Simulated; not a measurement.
# The (110) face of bcc W (6-atom slab): surface electronic structure

How far below the vacuum do the levels of the (110) face of bcc W (6-atom slab) lie, and where along the normal do they sit? Spin–orbit coupling is left out of the bands unless a step names it.

From the literature, measured:
- Work function, clean W(110), literature thermionic value: 5.25 eV (thermionic emission (literature); single crystal used for calibration; Literature thermionic value used here to calibrate the spectrometer). Quoted in “Viable thermionic emission from graphene-covered metals”, 2012, arxiv:1204.5260.
- Relaxation, clean W(110), change of first interlayer spacing d12: -3.1 % (earlier experiment quoted in table; clean W(110) surface; quoted from earlier experiment; caption says percentage is of the bulk lattice constant, not explicitly of the interlayer spacing). Quoted in “Strain relaxation in small adsorbate islands: O on W(110)”, 2008, arxiv:0804.3953.
- Work function, clean W(110): 5.22 eV (Literature experimental value quoted in the paper's theory part, without source or temperature). Quoted in “Observation of hydrogen-induced Dzyaloshinskii-Moriya interaction and reversible switching of magnetic chirality”, 2021, arxiv:2103.01166.

Program: an electronic-structure code. Level of theory: DFT, PBEsol, plane-wave PAW, default files, scalar-relativistic. Results are calculated unless marked as measured.

**1. The structure**

The cell holds 6 atoms: 6 W. Cell: a = 2.741 Å, b = 4.476 Å, c = 27.189 Å, α = 90.0°, β = 90.0°, γ = 144.7°. It derives from W. How the cell was made: stoichiometric; both faces alike. Regions: L1, 1 atom (1 W); L2, 1 atom (1 W); L3, 1 atom (1 W); mid, 1 atom (1 W); rest, 2 atoms (2 W). Vacuum lies along c.

**2. Relaxing the atoms**

The cut or typed positions aren't at rest, and spectra shift with geometry, so the relaxation comes first. 2 atoms are held to stand for the bulk.

input.yaml

```yaml
crystal:
  lattice:
    - [2.7407019351, 0.0, 0.0]
    - [-3.6542692468, 2.5839585647, 0.0]
    - [0.0, 0.0, 27.1888687968]
  atoms:
    - { symbol: W, position: [1.0, 1.0, 0.70576194] }
    - { symbol: W, position: [1.0, 0.5, 0.623457164] }
    - { symbol: W, position: [1.0, 1.0, 0.541152388] }
    - { symbol: W, position: [1.0, 0.5, 0.458847612] }
    - { symbol: W, position: [1.0, 1.0, 0.376542836] }
    - { symbol: W, position: [1.0, 0.5, 0.29423806] }
kpoints:
  mp_grid: { grid: [18, 18, 1] }
scf:
  occupations: { method: fermi_dirac, width: 0.05 }
  n_extra_bands: 8
hamiltonian:
  xc: pbesol
  pseudopotentials: { kind: paw }
output:
  forces: true
  write_potential: true
  volumetric_format: []
relax:
  f_tol: 0.03
  max_steps: 45
  constraints: [{ sites: [2, 3] }]
```

Launch:

```
$ dft run input.yaml --threads 4 --pin off --max-ram 8192MiB --backend cpu --events-out ev --progress --plain --runs-dir out
```

Numbers of over 12 decimals in the logs are rounded to 6 here.

The program printed:

```text
scf.n_extra_bands = 8 over 42 filled bands (N_el = 84.0): the run solves 50 bands
Engine: dft, x86_64-unknown-linux-gnu
Pseudopotentials: kind: paw
Pseudopotential: W, paw, valence charge 14, recommended cutoff 420 eV (normal), W.paw
Functional definition: PBEsol
  exchange = pbesol_x
  correlation = pbesol_c
Crystal: 6 atoms, lattice volume = 192.548 Å³
Basis set: ecut = 420 eV, 3821 PW (Γ), exchange–correlation on 40×60×384 points (8 copies of the dense FFT grid, shifted against one another)
Bands: 50, of which v1, the nominal top of the filled ones, is band 42 counted from 1 (41 counted from 0)
Symmetry: 8 space group operations
Space group: Cmme (ITA 67), of the structure as read, at distance tolerance 5.8e-5 Å
k-points: 91 of 324
Non-local potential: W, projectors of the file, l = 0: 3, l = 1: 2, l = 2: 2, l = 3: 1
PAW form: soft (Blöchl's): semilocal exchange-correlation on the pseudo side does not see the compensation charge
PAW frozen core: W, regenerated for the run's functional, and the local potential with it (the file was generated under x = pbe(κ = 0.804, μ = 0.219515), c = pbe(β = 0.066725))
PAW one-centre angular grid: W, 590 points (default); XC on 64 Gauss nodes
Initial density: superposition of atomic densities (neutral atoms: chi_scale 0, normalization atom), corrected by the library's trained network
Initial wavefunctions: pseudopotential atomic-orbital guess
Functional: x = pbesol(κ = 0.804, μ = 0.123457), c = pbesol(β = 0.046)
SCF iter   1: F=—  HF=-61536.190689 eV  |F-HF|=—  |Δ(HF+E_count)|=         —  Δρ=6.66e-3  dr2=7.47e-1  ethr=1.77e-3  ⟨swp⟩=8.7  Hψ=21114  notcnv=0  defer=3
preconditioner: auto → LDOS  [metal: Δε(μ)=0.005 eV  Ē_g=4.765 eV  σ=0.050 eV  W_gap=0.02  n_scr=20 (ndim 8)  ℏωp=16.1 eV  f_vac=0.445  D(μ)=4.27/eV (n_scr^D=16)  β→1.0]
SCF iter   2: F=—  HF=-61536.165617 eV  |F-HF|=—  |Δ(HF+E_count)|=   2.51e-2  Δρ=3.03e-3  dr2=7.43e-2  ethr=8.90e-4  ⟨swp⟩=2.7  Hψ=6377  notcnv=0  defer=55
SCF iter   3: F=—  HF=-61536.158269 eV  |F-HF|=—  |Δ(HF+E_count)|=   7.35e-3  Δρ=4.72e-4  dr2=2.87e-3  ethr=8.85e-5  ⟨swp⟩=2.5  Hψ=6819  notcnv=0  defer=59
SCF iter   4: F=—  HF=-61536.158395 eV  |F-HF|=—  |Δ(HF+E_count)|=   1.26e-4  Δρ=1.47e-4  dr2=1.53e-4  ethr=3.42e-6  ⟨swp⟩=2.7  Hψ=6634  notcnv=0  defer=58
iter 5 did not close the SCF: its close was put off for the readings that it lacked (scf_convergence_deferred on its scf_iter line)
SCF iter   5: F=-61536.158376 eV  HF=-61536.158377 eV  |F-HF|=1.09e-6  |Δ(HF+E_count)|=   1.77e-5  Δρ=4.75e-5  dr2=6.76e-6  ethr=1.82e-7  ⟨swp⟩=2.9  Hψ=7069  notcnv=0  defer=58
SCF iter   6: F=-61536.158380 eV  HF=-61536.158380 eV  |F-HF|=5.04e-8  |Δ(HF+E_count)|=   2.50e-6  Δρ=1.49e-5  dr2=6.89e-7  ethr=8.05e-9  ⟨swp⟩=12.3  Hψ=44644  notcnv=0
SCF 1 converged in 6 iterations: F = -61536.158380 eV  dr2 = 6.89e-7
  greatest PAW one-centre occupation: 1.000 electrons in one spin orbital (limit 2), on the W atom at site 5 (counted from 0), in its partial waves of l = 0
relax step   1: F+E_penalty+E_count = -61536.15837986 eV  Δ(F+E_penalty+E_count) = +0.000e0 eV  max|allowed force component| = 8.453e-1 eV/Å  Δτ_max = 0.0000 Å  (6 SCF iters, dr2 threshold 2.25e-5 eV, accepted)
Initial density: handed on by an earlier stage of this run
Initial wavefunctions: those handed on with the density
iter 1 solved again at ethr=2.02e-3 eV; its pass at ethr=3.10e-3 eV (dr2=1.70e0 eV) is discarded
SCF iter   1: F=—  HF=-61536.271308 eV  |F-HF|=—  |Δ(HF+E_count)|=         —  Δρ=1.59e-2  dr2=1.75e0  ethr=2.02e-3  ⟨swp⟩=1.4  Hψ=18993  notcnv=0  defer=9
preconditioner: auto → LDOS  [metal: Δε(μ)=0.007 eV  Ē_g=4.977 eV  σ=0.050 eV  W_gap=0.03  n_scr=20 (ndim 8)  ℏωp=16.1 eV  f_vac=0.462  D(μ)=3.75/eV (n_scr^D=16)  β→1.0]
SCF iter   2: F=—  HF=-61536.238095 eV  |F-HF|=—  |Δ(HF+E_count)|=   3.32e-2  Δρ=1.10e-2  dr2=1.04e0  ethr=2.02e-3  ⟨swp⟩=4.1  Hψ=9997  notcnv=0  defer=20
SCF iter   3: F=—  HF=-61536.064050 eV  |F-HF|=—  |Δ(HF+E_count)|=   1.74e-1  Δρ=2.17e-3  dr2=2.35e-2  ethr=1.24e-3  ⟨swp⟩=3.1  Hψ=8192  notcnv=0  defer=73
SCF iter   4: F=—  HF=-61536.058819 eV  |F-HF|=—  |Δ(HF+E_count)|=   5.23e-3  Δρ=7.33e-4  dr2=2.18e-3  ethr=2.80e-5  ⟨swp⟩=3.0  Hψ=9055  notcnv=0  defer=73
SCF iter   5: F=—  HF=-61536.058844 eV  |F-HF|=—  |Δ(HF+E_count)|=   2.48e-5  Δρ=2.28e-4  dr2=1.10e-4  ethr=2.59e-6  ⟨swp⟩=2.3  Hψ=6569  notcnv=0  defer=73
SCF iter   6: F=-61536.058926 eV  HF=-61536.058923 eV  |F-HF|=2.72e-6  |Δ(HF+E_count)|=   7.87e-5  Δρ=6.56e-5  dr2=1.08e-5  ethr=5.32e-8  ⟨swp⟩=13.5  Hψ=49915  notcnv=0
SCF 2 converged in 6 iterations: F = -61536.058926 eV  dr2 = 1.08e-5
  greatest PAW one-centre occupation: 1.000 electrons in one spin orbital (limit 2), on the W atom at site 3 (counted from 0), in its partial waves of l = 0
relax step   2: F+E_penalty+E_count = -61536.05892562 eV  Δ(F+E_penalty+E_count) = +9.945e-2 eV  max|allowed force component| = 1.686e0 eV/Å  Δτ_max = 0.1948 Å  (6 SCF iters, dr2 threshold 4.47e-5 eV, rejected (line search))
iter 1 solved again at ethr=6.45e-4 eV; its pass at ethr=3.10e-3 eV (dr2=5.42e-1 eV) is discarded
SCF iter   1: F=—  HF=-61536.305775 eV  |F-HF|=—  |Δ(HF+E_count)|=         —  Δρ=8.61e-3  dr2=5.43e-1  ethr=6.45e-4  ⟨swp⟩=1.9  Hψ=16256  notcnv=0  defer=61
preconditioner: auto → LDOS  [metal: Δε(μ)=0.011 eV  Ē_g=4.826 eV  σ=0.050 eV  W_gap=0.06  n_scr=20 (ndim 8)  ℏωp=16.1 eV  f_vac=0.453  D(μ)=4.22/eV (n_scr^D=16)  β→1.0]
SCF iter   2: F=—  HF=-61536.278613 eV  |F-HF|=—  |Δ(HF+E_count)|=   2.72e-2  Δρ=5.34e-3  dr2=2.05e-1  ethr=6.45e-4  ⟨swp⟩=4.1  Hψ=9599  notcnv=0  defer=60
SCF iter   3: F=—  HF=-61536.243554 eV  |F-HF|=—  |Δ(HF+E_count)|=   3.51e-2  Δρ=1.22e-3  dr2=9.96e-3  ethr=2.45e-4  ⟨swp⟩=3.2  Hψ=8392  notcnv=0  defer=63
SCF iter   4: F=—  HF=-61536.241831 eV  |F-HF|=—  |Δ(HF+E_count)|=   1.72e-3  Δρ=3.67e-4  dr2=8.63e-4  ethr=1.19e-5  ⟨swp⟩=2.8  Hψ=7899  notcnv=0  defer=61
SCF iter   5: F=—  HF=-61536.241845 eV  |F-HF|=—  |Δ(HF+E_count)|=   1.37e-5  Δρ=1.09e-4  dr2=2.51e-5  ethr=1.03e-6  ⟨swp⟩=2.4  Hψ=6678  notcnv=0  defer=61
SCF iter   6: F=—  HF=-61536.242126 eV  |F-HF|=—  |Δ(HF+E_count)|=   2.81e-4  Δρ=3.22e-5  dr2=2.80e-6  ethr=2.98e-8  ⟨swp⟩=2.9  Hψ=8269  notcnv=0  defer=61
SCF iter   7: F=—  HF=-61536.242127 eV  |F-HF|=—  |Δ(HF+E_count)|=   1.26e-6  Δρ=1.10e-5  dr2=2.52e-7  ethr=3.33e-9  ⟨swp⟩=2.7  Hψ=7489  notcnv=0  defer=61
SCF iter   8: F=-61536.242128 eV  HF=-61536.242128 eV  |F-HF|=2.89e-9  |Δ(HF+E_count)|=   2.53e-7  Δρ=2.77e-6  dr2=3.69e-8  ethr=1.19e-10  ⟨swp⟩=13.3  Hψ=38332  notcnv=0
SCF 3 converged in 8 iterations: F = -61536.242128 eV  dr2 = 3.69e-8
relax step   3: F+E_penalty+E_count = -61536.24212772 eV  Δ(F+E_penalty+E_count) = -8.375e-2 eV  max|allowed force component| = 2.445e-1 eV/Å  Δτ_max = 0.0949 Å  (8 SCF iters, accepted)
[...]
relax step   4: F+E_penalty+E_count = -61536.24483299 eV  Δ(F+E_penalty+E_count) = -2.705e-3 eV  max|allowed force component| = 8.852e-2 eV/Å  Δτ_max = 0.0306 Å  (6 SCF iters, dr2 threshold 3.74e-6 eV, accepted)
SCF iter   1: F=—  HF=-61536.246696 eV  |F-HF|=—  |Δ(HF+E_count)|=         —  Δρ=1.38e-3  dr2=2.77e-2  ethr=3.60e-4  ⟨swp⟩=2.2  Hψ=7113  notcnv=0  defer=65
preconditioner: auto → LDOS  [metal: Δε(μ)=0.024 eV  Ē_g=4.843 eV  σ=0.050 eV  W_gap=0.12  n_scr=20 (ndim 8)  ℏωp=16.1 eV  f_vac=0.453  D(μ)=4.13/eV (n_scr^D=16)  β→1.0]
SCF iter   2: F=—  HF=-61536.246077 eV  |F-HF|=—  |Δ(HF+E_count)|=   6.19e-4  Δρ=4.94e-4  dr2=2.01e-3  ethr=3.30e-5  ⟨swp⟩=1.9  Hψ=5650  notcnv=0  defer=65
SCF iter   3: F=—  HF=-61536.245850 eV  |F-HF|=—  |Δ(HF+E_count)|=   2.27e-4  Δρ=2.22e-4  dr2=4.69e-4  ethr=2.39e-6  ⟨swp⟩=3.3  Hψ=8717  notcnv=0  defer=65
SCF iter   4: F=—  HF=-61536.245787 eV  |F-HF|=—  |Δ(HF+E_count)|=   6.31e-5  Δρ=4.70e-5  dr2=1.63e-5  ethr=5.58e-7  ⟨swp⟩=2.1  Hψ=6317  notcnv=0  defer=65
SCF iter   5: F=—  HF=-61536.246071 eV  |F-HF|=—  |Δ(HF+E_count)|=   2.84e-4  Δρ=1.34e-5  dr2=7.04e-7  ethr=1.94e-8  ⟨swp⟩=2.5  Hψ=7301  notcnv=0  defer=65
SCF iter   6: F=-61536.246071 eV  HF=-61536.246071 eV  |F-HF|=4.67e-9  |Δ(HF+E_count)|=   3.53e-7  Δρ=4.05e-6  dr2=7.88e-8  ethr=1.19e-10  ⟨swp⟩=13.7  Hψ=39722  notcnv=0
SCF 5 converged in 6 iterations: F = -61536.246071 eV  dr2 = 7.88e-8
relax step   5: F+E_penalty+E_count = -61536.24607114 eV  Δ(F+E_penalty+E_count) = -1.238e-3 eV  max|allowed force component| = 1.559e-3 eV/Å  Δτ_max = 0.0122 Å  (6 SCF iters, accepted)
NSCF: frozen V_eff on 91 k-points
the band table was solved once a step of the walk had ended and its energy, with any forces and stress, was formed, with the checks that follow a solve (25119 applications of the Hamiltonian). They found nothing against the state; the energy, forces and stress were not computed again (output.eigenvalues in the input reference)
WARN: The output density's exchange-correlation potential varies sharply where the density is thin. Do not read a vacuum level from v_tot or v_xc, or from such a field of the output density. On a cell that repeats whose density bears no net charge and no dipole along the vacuum's axis use v_es (v_loc + v_h of the components); under efield.dipole_correction with no amplitude use v_es + v_field, which holds any externa [...]
SCF converged after 6 iterations
Free energy (F): -61536.246071 eV
Harris-Foulkes:  -61536.246071 eV  (|F-HF|=4.67e-9)
Internal energy: -61536.212565 eV  (E = F + TS)
E sigma→0 (E₀):  -61536.229318 eV
Entropy (-TS):   -0.033506 eV (-5.584 meV/atom)
Fermi energy:    8.682442 eV
--- Per-component energies (eV) ---
  E_band       = -1650.551384
  E_kinetic    = 2696.477964
  E_local      = -112747.941193  (includes V_loc(G=0)·N_el)
  E_nonlocal   = 21.431334
  E_hartree    = 55284.669395
  E_xc         = -1587.497466
  E_vxc        = -1426.854025  (∫ρ·V_xc dr)
  E_paw        = -50616.653973  (= ΣΔE_a)
  E_vpaw       = -762.931454  (= ΣTr[D̂ρ^β])
  E_aug_tail   = -0.000371  (compensation charges beyond the density's cutoff)
  E_ewald      = 45411.970992
  E_core_change = 1.330753  (= ΣΔE_core)
  E_smearing   = -0.033506  (= −TS)
  E_closure    = 0.000000  (closes the sum)
  Σ components = -61536.246071   (vs F -61536.246071, Δ=0.00e0)
--- Forces (eV/Å), atoms counted from 1 ---
  atom   1  W      0.00000000    -0.00000000     0.00066938
  atom   2  W     -0.00000000     0.00000000     0.00155865
  atom   3  W      0.00000000    -0.00000000    -0.14685860
  atom   4  W     -0.00000000     0.00000000     0.14685860
  atom   5  W      0.00000000    -0.00000000    -0.00155865
  atom   6  W     -0.00000000     0.00000000    -0.00066938
  max |Σ_I F_I| component: 1.73e-18 eV/Å
--- Band table (eV; the first three rows and the last of 91) ---
  k-point 0: bands = [... 38 lower, 7.4869, 7.4962, 7.5551, 7.5732, 8.2218, 8.8365, 9.4602, 9.5674, ... 4 higher]
  k-point 1: bands = [... 38 lower, 7.3706, 7.4204, 7.5629, 7.7510, 8.3731, 8.6587, 9.2175, 9.6950, ... 4 higher]
  k-point 2: bands = [... 38 lower, 7.1556, 7.2380, 7.8517, 7.9933, 8.2967, 8.5764, 8.8281, 9.9541, ... 4 higher]
  k-point 90: bands = [... 38 lower, 8.9901, 9.2409, 9.3469, 9.7850, 9.9777, 10.4479, 10.5872, 11.2114, ... 4 higher]
--- Relaxed structure (5 steps of the walk, 4 accepted, 0 SCFs on fresh bases) ---
  F+E_penalty+E_count = -61536.24607114 eV   max|allowed force component| = 1.559e-3 eV/Å
  atoms:
    - { symbol: W, position: [1.0, 1.000000, 0.701905] }
    - { symbol: W, position: [1.0, 0.5, 0.623201] }
    - { symbol: W, position: [1.0, 1.000000, 0.541152388] }
    - { symbol: W, position: [1.0, 0.5, 0.458848] }
    - { symbol: W, position: [1.0, 1.000000, 0.376799] }
    - { symbol: W, position: [1.0, 0.5, 0.298095] }
```

It took 50 s on 4 threads of Intel Xeon at 2.80GHz (Skylake/Cascade Lake), shared host; peak memory 1 GiB.

The steps of the relaxation:

| step | energy less that of the first step (eV) | largest force component (eV/Å) |
| --- | --- | --- |
| 1 | 0.0000 | 0.8453 |
| 2 | 0.0995 | 1.6860 |
| 3 | -0.0837 | 0.2445 |
| 4 | -0.0865 | 0.0885 |
| 5 | -0.0877 | 0.0016 |

Relaxation step 2 was tried and not accepted.

Forces are held to the 8 operations that the run works with; a distortion that breaks them can't arise in this run.

The atoms that moved most (Å):

| atom | dx | dy | dz | length |
| --- | --- | --- | --- | --- |
| W6 | 0.000 | 0.000 | 0.105 | 0.105 |
| W1 | 0.000 | 0.000 | -0.105 | 0.105 |
| W5 | 0.000 | 0.000 | 0.007 | 0.007 |
| W2 | 0.000 | 0.000 | -0.007 | 0.007 |

The relaxed structure:

```xyz
6
Lattice="2.7407 0.0000 0.0000 -3.6543 2.5840 0.0000 0.0000 0.0000 27.1889" Properties=species:S:1:pos:R:3
W    -0.9136    2.5840   19.0840
W     0.9136    1.2920   16.9441
W    -0.9136    2.5840   14.7133
W     0.9136    1.2920   12.4755
W    -0.9136    2.5840   10.2447
W     0.9136    1.2920    8.1049
```

This step gave:

| Property | Result |
| --- | --- |
| free energy | -61536.2461 eV |
| energy at zero smearing | -61536.2293 eV |
| smearing term TS | 0.03351 eV |
| Fermi energy | 8.682 eV |
| symmetry operations | 8 |
| work function, upper face | 4.891 eV |
| work function, lower face | 4.891 eV |

The relaxation ends 15 meV an atom lower, with a largest force component of 0.0016 eV/Å on the free atoms.

(Part 1 of 3 ends here.)

[Logs are printed without paths, hosts, clocks, repeated set-up lines and the standing remarks that a program may print on its own settings, such as how far it seeks lower states.]

[Hosts, paths, dates, database ids (printed as entryN), source tags and the programs' standing remarks are cut or masked in the printed files.]

[Maps of the electrostatic potential energy from the program leave out the sawtooth potential of an applied field or a dipole correction, so their vacuum need not be flat; work functions include it.]
